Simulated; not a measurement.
# GaAs (F-43m): gap on mesh against volume, fitted and tested on a withheld row

System: GaAs (F-43m), 1 Ga and 1 As in the cell. From the study “Phonons of GaAs (F-43m) against volume”.

Method: DFT PBE, scalar-relativistic, plane waves, PAW; PAW set soft_1. Settings shared by all rows: cutoff 420 eV, 12×12×12 k-mesh. At volume ratio 1.02, 1.04 and 1.06 the gap on the mesh is under 0.05 eV, where mesh and smearing no longer suit, so these members are left out. Only the zone centre was solved, so an instability at another wavevector cannot show here.

Each row is one cell with its response, relaxed at fixed volume as far as symmetry leaves anything free; energies are extrapolated to zero smearing, and E0 is that at rest; members with a gap under 0.05 eV are left out; shape and atoms are relaxed in each cell where symmetry leaves them free.

Computed values, one withheld:

| volume (Å³/atom) | gap on mesh (eV) |
| --- | --- |
| 21.342 | 0.9534 |
| 21.816 | 0.7834 |
| 22.29 | 0.6194 |
| 22.764 | ? |
| 23.239 | 0.3085 |
| 23.476 | 0.2343 |
| 23.713 | 0.1614 |

**Question.** What gap on mesh should the row at volume = 22.764 Å³/atom hold? Fit a suitable law to the other rows.

**Law.** While the same band edges bound the gap, it moves smoothly with the deformation; a parabola in u = ln(V/22.764) holds the slope and its change. In symbols, E_g = c0 + c1 u + c2 u², with gap on mesh in eV.

**Fit.** Least squares on 6 rows gives c0 = 0.461351, c1 = -7.45493 and c2 = 2.69553.

| volume (Å³/atom) | u | computed | fit | computed − fit |
| --- | --- | --- | --- | --- |
| 21.342 | -0.064503 | 0.9534 | 0.95343 | -0.00003 |
| 21.816 | -0.042537 | 0.7834 | 0.78334 | 0.00006 |
| 22.29 | -0.021042 | 0.6194 | 0.61941 | -0.00001 |
| 23.239 | 0.020652 | 0.3085 | 0.30854 | -0.00004 |
| 23.476 | 0.030798 | 0.2343 | 0.23431 | -0.00001 |
| 23.713 | 0.040843 | 0.1614 | 0.16137 | 0.00003 |

The slope at u = 0 is -7.45 eV per unit of ln V, the volume deformation potential of the gap.

**Prediction.** At volume = 22.764 Å³/atom, u = 0, so the law predicts 0.46135 eV. The computed value is 0.4612 eV, 0.00015 below the prediction (under 0.1 % of it). The row lies between fitted rows, so this is an interpolation. The miss is 4 times the rms residual of the fit, 0.00004.

Wall times in the study that this comes from, which may hold more runs than are used here (PBE, GaAs, 2 atoms, k-mesh 12×12×12, cutoff 420 eV), all on 4 threads of Arm Neoverse V1, shared host:

| run | runs | wall time |
| --- | --- | --- |
| cell relaxation | 2 | 4.5 to 9.1 s each |
| DFPT phonons | 7 | 13 to 16 s each |
| SCF | 6 | 1.8 to 2.2 s each |

[Hosts, paths, dates, database ids (printed as entryN), source tags and the programs' standing remarks are cut or masked in the printed files.]
